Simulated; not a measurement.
# EuCd2P2: parallel and opposed starts

A self-consistent run ends on one state, which hangs on the start. Several orders of EuCd2P2 are therefore started and their energies compared.

Calculated with an electronic-structure code; LDA with U = 6 eV on Eu f; plane-wave spin-polarised DFT, collinear, default PAW files, self-consistent single point.

**1. The structure**

The structure is trigonal, space group P-3m1 (No. 164). The conventional cell has a = 4.340 Å, b = 4.340 Å, c = 7.133 Å, α = 90.00°, β = 90.00°, γ = 120.00°. Nearest to Eu lie 6 P at 3.06 Å. Nearest to Cd lie 4 P at 2.64 to 2.79 Å. P has 4 Cd at 2.64 to 2.79 Å and 3 Eu at 3.06 Å nearest. Farther neighbours are not listed.

**2. Order 1, typed as ferro +**

The density is converged from the given moments; the state reached depends on that start.

All moments start parallel, the simplest order.

Input file input.yaml:

```yaml
crystal:
  lattice:
    - [4.3397285508, 0.0, 0.0]
    - [-2.1698642754, 3.7583151705, 0.0]
    - [0.0, 0.0, 7.13261692]
  atoms:
    - { symbol: Eu, position: [0.0, 0.0, 0.0], spin: 7.0 }
    - { symbol: Cd, position: [0.66666667, 0.33333333, 0.36159118] }
    - { symbol: Cd, position: [0.33333333, 0.66666667, 0.63840882] }
    - { symbol: P, position: [0.66666667, 0.33333333, 0.75297234] }
    - { symbol: P, position: [0.33333333, 0.66666667, 0.24702766] }
magnetization:
  spin_polarized: true
kpoints:
  mp_grid: { grid: [10, 10, 6] }
hamiltonian:
  xc: lda
  hubbard:
    sites: [{ species: Eu, l: f, u_eff: 6.0 }]
    projectors: ortho-atomic
scf:
  occupations: { method: fermi_dirac, width: 0.1 }
  lower_state_search: "off"
checkpoint:
  write: ground.run
  compress: false
  write_wavefunctions: false
  write_every: 100000
```

Launch:

```sh
$ dft run input.yaml --threads 4 --pin off --max-ram 8192MiB --backend cpu --events-out ev --progress --plain --runs-dir out
```

Numbers of over 12 decimals in the logs are rounded to 6 here.

The log of the run:

```text
Engine: dft, aarch64-unknown-linux-gnu
Pseudopotentials: kind: paw
Pseudopotential: Eu, paw, valence charge 17, recommended cutoff 420 eV (normal), Eu.paw
Pseudopotential: Cd, paw, valence charge 20, recommended cutoff 420 eV (normal), Cd.paw
Pseudopotential: P, paw, valence charge 5, recommended cutoff 420 eV (normal), P.paw
Functional definition: SPW92
  exchange = slater_x
  correlation = pw_c
Crystal: 5 atoms, lattice volume = 116.333 Å³
Basis set: ecut = 420 eV, 2273 PW (Γ)
Bands: 45, of which v1, the nominal top of the filled ones, is band 34 counted from 1 (33 counted from 0)
Symmetry: 12 space group operations
Space group: P-3m1 (ITA 164), of the structure as read, at distance tolerance 4.9e-5 Å
Magnetic group: BNS 164.85 (UNI 1315), of the structure as read, at distance tolerance 4.9e-5 Å
k-points: 72 of 600
Non-local potential: Eu, projectors of the file, l = 0: 3, l = 1: 2, l = 2: 2, l = 3: 3
Non-local potential: Cd, projectors of the file, l = 0: 3, l = 1: 2, l = 2: 2, l = 3: 1
Non-local potential: P, projectors of the file, l = 0: 2, l = 1: 2, l = 2: 2
PAW form: soft (Blöchl's): semilocal exchange-correlation on the pseudo side does not see the compensation charge
PAW frozen core: Eu, regenerated for the run's functional, and the local potential with it (the file was generated under x = pbe(κ = 0.804, μ = 0.219515), c = pbe(β = 0.066725))
PAW frozen core: Cd, regenerated for the run's functional, and the local potential with it (the file was generated under x = pbe(κ = 0.804, μ = 0.219515), c = pbe(β = 0.066725))
PAW frozen core: P, regenerated for the run's functional, and the local potential with it (the file was generated under x = pbe(κ = 0.804, μ = 0.219515), c = pbe(β = 0.066725))
PAW one-centre angular grid: Eu, 590 points (default); XC on 64 Gauss nodes
PAW one-centre angular grid: Cd, 590 points (default); XC on 64 Gauss nodes
PAW one-centre angular grid: P, 110 points (default); XC on 64 Gauss nodes
Initial density: superposition of atomic densities (chi_scale 0.1, normalization cell)
Starting moments: Σ|m| = 7 μB on 1 of 5 sites
Initial wavefunctions: pseudopotential atomic-orbital guess
Functional: x = slater, c = lda
SCF iter   1: F=—  HF=-26256.619125 eV  |F-HF|=—  |Δ(HF+E_count)|=         —  Δρ=1.95e-1 (↑1.95e-1 ↓1.44e-1)  dr2=1.06e1  dr2_m=3.01e1  M=7.001 μB ∫|m|=7.490 μB  β_m=1.00  ethr=3.10e-3  ⟨swp⟩=6.6  Hψ=23937  notcnv=0
preconditioner: auto → Resta (q_TF=auto, 2.489 Å⁻¹)  ε∞=6.0  [insulator: Δε(μ)=0.685 eV  Ē_g=10.763 eV  σ=0.100 eV  W_gap=0.94  n_scr=34 (ndim 8)  ℏωp=24.1 eV  f_vac=0.010  D(μ)=0.02/eV (n_scr^D=0)  ε∞_Penn≈6.0]
spin=Collinear: Resta preconditioning applied to the charge; magnetization (m = ρ↑ − ρ↓) channel mixes plain (no charge-response kernel on spin).
SCF iter   2: F=—  HF=-26248.706745 eV  |F-HF|=—  |Δ(HF+E_count)|=    7.91e0  Δρ=3.59e-2 (↑3.59e-2 ↓1.75e-2)  dr2=3.32e0  dr2_m=5.26e-1  M=7.000 μB ∫|m|=7.279 μB  β_m=1.00  ethr=3.10e-3  ⟨swp⟩=3.1  Hψ=15034  notcnv=0  defer=558
SCF iter   3: F=—  HF=-26250.881168 eV  |F-HF|=—  |Δ(HF+E_count)|=    2.17e0  Δρ=7.53e-3 (↑7.53e-3 ↓6.12e-3)  dr2=2.38e-1  dr2_m=4.74e-3  M=6.999 μB ∫|m|=7.186 μB  β_m=1.00  ethr=3.10e-3  ⟨swp⟩=3.9  Hψ=13298  notcnv=0  defer=488
SCF iter   4: F=—  HF=-26253.520862 eV  |F-HF|=—  |Δ(HF+E_count)|=    2.64e0  Δρ=3.92e-3 (↑3.41e-3 ↓3.92e-3)  dr2=5.77e-2  dr2_m=1.81e-3  M=6.999 μB ∫|m|=7.171 μB  β_m=1.00  ethr=3.56e-4  ⟨swp⟩=3.0  Hψ=12918  notcnv=0  defer=479
SCF iter   5: F=—  HF=-26255.094497 eV  |F-HF|=—  |Δ(HF+E_count)|=    1.57e0  Δρ=3.09e-3 (↑3.09e-3 ↓1.81e-3)  dr2=7.22e-3  dr2_m=5.46e-3  M=6.999 μB ∫|m|=7.149 μB  β_m=0.30  ethr=8.61e-5  ⟨swp⟩=2.5  Hψ=11166  notcnv=0  defer=479
Mixer restart at iter 5: flushing history
spin-set hold released at iteration 5 (site moments contracting): the magnetisation degrees of freedom join the quasi-Newton model from the next iteration; the mixer history was flushed
SCF iter   6: F=—  HF=-26255.657780 eV  |F-HF|=—  |Δ(HF+E_count)|=   5.63e-1  Δρ=2.13e-3 (↑1.68e-3 ↓2.13e-3)  dr2=3.26e-3  dr2_m=3.44e-3  M=6.999 μB ∫|m|=7.149 μB  β_m=0.65  ethr=1.08e-5  ⟨swp⟩=2.5  Hψ=10764  notcnv=0  defer=478
SCF iter   7: F=—  HF=-26256.148623 eV  |F-HF|=—  |Δ(HF+E_count)|=   4.91e-1  Δρ=4.84e-3 (↑4.84e-3 ↓4.98e-4)  dr2=1.84e-2  dr2_m=7.45e-3  M=6.998 μB ∫|m|=7.131 μB  β_m=0.51  ethr=4.86e-6  ⟨swp⟩=3.4  Hψ=15130  notcnv=0  defer=478
SCF iter   8: F=—  HF=-26256.139505 eV  |F-HF|=—  |Δ(HF+E_count)|=   9.12e-3  Δρ=1.14e-3 (↑1.14e-3 ↓6.95e-4)  dr2=3.43e-4  dr2_m=8.72e-4  M=6.999 μB ∫|m|=7.140 μB  β_m=0.76  ethr=4.86e-6  ⟨swp⟩=2.2  Hψ=11397  notcnv=0  defer=479
SCF iter   9: F=—  HF=-26256.140032 eV  |F-HF|=—  |Δ(HF+E_count)|=   5.27e-4  Δρ=3.09e-4 (↑3.09e-4 ↓1.73e-4)  dr2=6.21e-5  dr2_m=5.58e-5  M=6.999 μB ∫|m|=7.141 μB  β_m=0.88  ethr=5.12e-7  ⟨swp⟩=2.0  Hψ=9139  notcnv=0  defer=479
SCF iter  10: F=—  HF=-26256.140045 eV  |F-HF|=—  |Δ(HF+E_count)|=   1.24e-5  Δρ=3.24e-5 (↑3.24e-5 ↓2.97e-5)  dr2=7.39e-6  dr2_m=4.58e-8  M=6.999 μB ∫|m|=7.141 μB  β_m=0.94  ethr=9.27e-8  ⟨swp⟩=2.2  Hψ=8812  notcnv=0  defer=479
SCF iter  11: F=—  HF=-26256.140045 eV  |F-HF|=—  |Δ(HF+E_count)|=   8.49e-7  Δρ=1.74e-5 (↑1.74e-5 ↓1.71e-5)  dr2=2.07e-6  dr2_m=4.95e-9  M=6.999 μB ∫|m|=7.141 μB  β_m=0.97  ethr=1.10e-8  ⟨swp⟩=2.0  Hψ=9115  notcnv=0  defer=479
SCF iter  12: F=—  HF=-26256.140045 eV  |F-HF|=—  |Δ(HF+E_count)|=   3.77e-8  Δρ=5.70e-6 (↑5.70e-6 ↓5.04e-6)  dr2=7.94e-8  dr2_m=2.20e-9  M=6.999 μB ∫|m|=7.141 μB  β_m=0.84  ethr=1.49e-10  ⟨swp⟩=12.0  Hψ=36168  notcnv=0
SCF iter  13: F=-26256.140045 eV  HF=-26256.140045 eV  |F-HF|=2.44e-9  |Δ(HF+E_count)|=   6.98e-9  Δρ=1.41e-6 (↑1.05e-6 ↓1.41e-6)  dr2=6.95e-9  dr2_m=2.03e-10  M=6.999 μB ∫|m|=7.141 μB  ethr=1.19e-10  ⟨swp⟩=2.5  Hψ=13479  notcnv=0
SCF 1 converged in 13 iterations: F = -26256.140045 eV  dr2 = 6.95e-9
  greatest PAW one-centre occupation: 1.000 electrons in one spin orbital (limit 2), on the Cd atom at site 2 (counted from 0), in its partial waves of l = 0
SCF converged after 13 iterations
Magnetization: 6.9987 μB (36.9994 up, 30.0006 down)
Absolute magnetization: 7.1425 μB (∫|ρ↑−ρ↓|, with the PAW one-centre terms)
Spin contamination: 0.0125 ħ² per cell (⟨S²⟩ above its minimum at these occupations)
Per-site moments (μB) at R_I (Å): [(6.883425, 1.263505), (-0.00305517, 1.087113), (-0.00305517, 1.087113), (-0.023552, 1.087113), (-0.023552, 1.087113)]
Free energy (F): -26256.140045 eV
Harris-Foulkes:  -26256.140045 eV  (|F-HF|=2.44e-9)
Internal energy: -26256.138069 eV  (E = F + TS)
E sigma→0 (E₀):  -26256.139057 eV
Entropy (-TS):   -0.001977 eV (-0.395 meV/atom)
Fermi energy:    10.780837 eV
--- Per-component energies (eV) ---
  E_band       = -912.104932
  E_kinetic    = 1499.321919
  E_local      = -9497.291890  (includes V_loc(G=0)·N_el)
  E_nonlocal   = 638.316956
  E_hartree    = 4281.824512
  E_xc         = -648.524248
  E_vxc        = -766.359996  (∫ρ·V_xc dr)
  E_hubbard    = 0.183564  (on-site DFT+U / exact-exchange correction)
  E_vhub       = -20.518887  (the Hubbard potential's part of the band-sum identity)
  E_paw        = -15166.187206  (= ΣΔE_a)
  E_vpaw       = -1329.221974  (= ΣTr[D̂ρ^β])
  E_aug_tail   = 0.000027  (compensation charges beyond the density's cutoff)
  E_ewald      = -7366.684432
  E_core_change = 2.902729  (= ΣΔE_core)
  E_smearing   = -0.001977  (= −TS)
  E_closure    = 0.000000  (closes the sum)
  Σ components = -26256.140045   (vs F -26256.140045, Δ=0.00e0)
Occupation matrices written to <dir>
```

Wall time 21 s (4 threads of Arm Neoverse V1, shared host); peak memory 0.9 GiB; 69 s of CPU time.

Site moment by atom:

```csv
atom,site moment (μB)
Eu1,6.88
Cd2,0.00
Cd3,0.00
P4,-0.02
P5,-0.02
```

The run ends ferromagnetic, with moments up to 6.88 μB.

**3. Order 2, typed as antiferro q=(0,1/2,0) +−**

Wavevectors q are in fractions of the reciprocal vectors of the first cell as typed.

Now an order with opposed moments, at the same cutoff and smearing.

The cell is doubled to 10 atoms to hold this order.

input.yaml, the sections that differ from step 2:

```yaml
crystal:
  lattice:
    - [4.3397285508, 0.0, 0.0]
    - [-4.3397285508, 7.516630341, 0.0]
    - [0.0, 0.0, 7.13261692]
  atoms:
    - { symbol: Eu, position: [0.0, 0.0, 0.0], spin: 7.0 }
    - { symbol: Eu, position: [0.0, 0.5, 0.0], spin: -7.0 }
    - { symbol: Cd, position: [0.66666667, 0.166666665, 0.36159118] }
    - { symbol: Cd, position: [0.66666667, 0.666666665, 0.36159118] }
    - { symbol: Cd, position: [0.33333333, 0.333333335, 0.63840882] }
    - { symbol: Cd, position: [0.33333333, 0.833333335, 0.63840882] }
    - { symbol: P, position: [0.66666667, 0.166666665, 0.75297234] }
    - { symbol: P, position: [0.66666667, 0.666666665, 0.75297234] }
    - { symbol: P, position: [0.33333333, 0.333333335, 0.24702766] }
    - { symbol: P, position: [0.33333333, 0.833333335, 0.24702766] }
kpoints:
  mp_grid: { grid: [10, 5, 6] }
# magnetization, hamiltonian, scf, checkpoint: as in step 2
```

The log of the run:

```text
[...]
Crystal: 10 atoms, lattice volume = 232.667 Å³
Basis set: ecut = 420 eV, 4561 PW (Γ)
Bands: 89, of which v1, the nominal top of the filled ones, is band 67 counted from 1 (66 counted from 0)
Symmetry: 4 space group operations
[...]
k-points: 96 of 300
[...]
Starting moments: Σ|m| = 14 μB on 2 of 10 sites
Starting magnetic order: antiferromagnet; a translation exchanges its spin sublattices: spin-degenerate at every k-point
[...]
SCF iter   1: F=—  HF=-52513.356488 eV  |F-HF|=—  |Δ(HF+E_count)|=         —  Δρ=1.72e-1 (↑1.72e-1 ↓1.72e-1)  dr2=2.13e1  dr2_m=6.03e1  M=0.000 μB ∫|m|=14.771 μB  β_m=1.00  ethr=3.10e-3  ⟨swp⟩=6.4  Hψ=33065  notcnv=0  defer=7
[...]
SCF iter  13: F=-52512.274227 eV  HF=-52512.274227 eV  |F-HF|=4.12e-9  |Δ(HF+E_count)|=   1.01e-8  Δρ=1.30e-6 (↑1.30e-6 ↓1.30e-6)  dr2=1.56e-8  dr2_m=3.13e-10  M=0.000 μB ∫|m|=14.209 μB  ethr=7.46e-11  ⟨swp⟩=3.0  Hψ=21792  notcnv=0
SCF 1 converged in 13 iterations: F = -52512.274227 eV  dr2 = 1.56e-8
[...]
SCF converged after 13 iterations
Magnetization: 0.0000 μB (67.0000 up, 67.0000 down)
Absolute magnetization: 14.2121 μB (∫|ρ↑−ρ↓|, with the PAW one-centre terms)
[...]
Per-site moments (μB) at R_I (Å): [(6.882824, 1.263505), (-6.882824, 1.263505), (0.00189709, 1.087113), (-0.00189709, 1.087113), (-0.00189709, 1.087113), (0.00189709, 1.087113), (-0.00403765, 1.087113), (0.00403765, 1.087113), (0.00403765, 1.087113), (-0.00403765, 1.087113)]
Free energy (F): -52512.274227 eV
[...]
Internal energy: -52512.271057 eV  (E = F + TS)
E sigma→0 (E₀):  -52512.272642 eV
Entropy (-TS):   -0.003170 eV (-0.317 meV/atom)
Fermi energy:    10.749382 eV
[...]
Occupation matrices written to <dir>
```

Run time: 48 s. Hardware: 4 threads; peak memory 2.9 GiB.

Site moment by atom:

```csv
atom,site moment (μB)
Eu1,6.88
Eu2,-6.88
Cd3,0.00
Cd4,0.00
Cd5,0.00
Cd6,0.00
P7,0.00
P8,0.00
P9,0.00
P10,0.00
```

The run ends antiferromagnetic, with moments up to 6.88 μB, 0.586 meV an atom above the first run in free energy.

**4. Ranking**

Lowest of the starts tried; no proof of the ground state. Ranking, by row:

```csv
typed order,final state,order kept,energy over the lowest (meV an atom),energy (meV a magnetic atom),largest moment (μB),net moment (μB a cell),atoms
ferro +,ferromagnetic,yes,0,0,6.883,6.999,5
"antiferro q=(0,1/2,0) +-",antiferromagnetic,yes,0.586,2.932,6.883,0,10
```

**5. Outcome**

* lowest state found: ferromagnetic (typed ferro +)
* largest site moment in that state: 6.88 μB
* net moment a cell in that state: 7 μB
* next state: antiferromagnetic, 2.93 meV a magnetic atom higher

In words: Of the runs that finished, the ferromagnetic state from the start «ferro +» lies lowest, with moments up to 6.88 μB, 2.9 meV a magnetic atom below the next, an antiferromagnetic state. The moments on Eu change by no more than 1 % between the orders, so they keep their size.

Caveats: Only 2 distinct collinear end states were compared; further patterns, canted and longer-period orders are not in the ranking. The cell is a computed entry of a database, at its computed volume; whether it is the phase that this substance takes at low temperature was not checked, so the results belong to this structure alone. The program's own search for lower states was off in the run that this rests on. The 4f shell is half filled, so it carries no orbital moment to first order.

[Logs and program files are shortened in this print: banners, set-up blocks, solver, clock and traceback lines can be left out without a mark of their own.]

[Logs are printed without paths, hosts, clocks, repeated set-up lines and the standing remarks that a program may print on its own settings, such as how far it seeks lower states.]

[Hosts, paths, dates, database ids (printed as entryN), source tags and the programs' standing remarks are cut or masked in the printed files.]

[Where a cell is said to come from a database of computed structures, the database is the Materials Project.]
